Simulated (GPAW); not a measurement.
CsBr (Pm-3m): refractive index against wavelength

The refractive index of CsBr (Pm-3m) below the direct gap (4.53 eV on the mesh) is read from one computed spectrum, n = √(Re ε).

It takes space group Pm-3m (No. 221, cubic). The conventional cell has a = 4.286 Å, b = 4.286 Å, c = 4.286 Å, α = 90.00°, β = 90.00°, γ = 90.00°. Cs on site a has 8 Br at 3.71 Å as nearest neighbours. Around Br on site b lie 8 Cs at 3.71 Å.

Method: GPAW 26.7.0, PBE, RPA, k-mesh 8×8×8, local fields up to 60 eV, Lorentzian half width 0.15 eV.

Launch of the response step: `OMP_NUM_THREADS=1 python df.py`. The run took 3.3 min, its band step included, on 1 thread of Arm Neoverse V1, on a shared host.

```tsv
wavelength (nm)	photon energy E (eV)	n
1064	1.165	1.6949
850	1.459	1.7012
700	1.771	1.7097
633	1.959	1.7157
532	2.331	1.7303
450	2.755	1.7518
405	3.061	?
```

In the single-oscillator model n² − 1 = E₀E_d/(E₀² − E²), so 1/(n² − 1) = E₀/E_d − E²/(E₀E_d) is linear in E².

Working, on the rows shown:

| x = E² (eV²) | y = 1/(n² − 1) |
| --- | --- |
| 1.35784 | 0.533992 |
| 2.12762 | 0.52796 |
| 3.13716 | 0.520001 |
| 3.83641 | 0.514502 |
| 5.43137 | 0.50152 |
| 7.59115 | 0.483371 |

Means: x̄ = 3.9136, ȳ = 0.51356. Σ(x − x̄)(y − ȳ) = -0.2123, Σ(x − x̄)² = 26.16. Slope = -0.2123 / 26.16 = -0.008116; intercept = ȳ − slope · x̄ = 0.54532. Turned back into n, the line misses the rows shown by at most 0.00041.

Question: Fill in the last column of the withheld row.

Answer: At x = 9.3718 the line gives y = 0.46926, that is 1.7695. The run gave 1.7713, so the extrapolation is off by 0.0018, 2 % of the range in the table.

Refitted with all rows, the slope is -0.008245 and the intercept 0.54572. These give E₀ = √(intercept/−slope) = 8.14 eV and E_d = E₀/intercept = 14.9 eV; E₀ is 1.8 times the direct gap. The electronic limit at long wavelengths, without lattice vibrations, is n = √(1 + 1/intercept) = 1.683. The cell comes from an older database entry, whose edges can be off by a per cent or so. Excitons are left out; PBE gaps are as a rule too small. The values come from a sum over the points of one k-mesh and carry its error, which grows as the direct gap shrinks. Spin-orbit coupling is left out.

[Logs are printed without paths, hosts, clocks, repeated set-up lines and the standing remarks that a program may print on its own settings, such as how far it seeks lower states.]
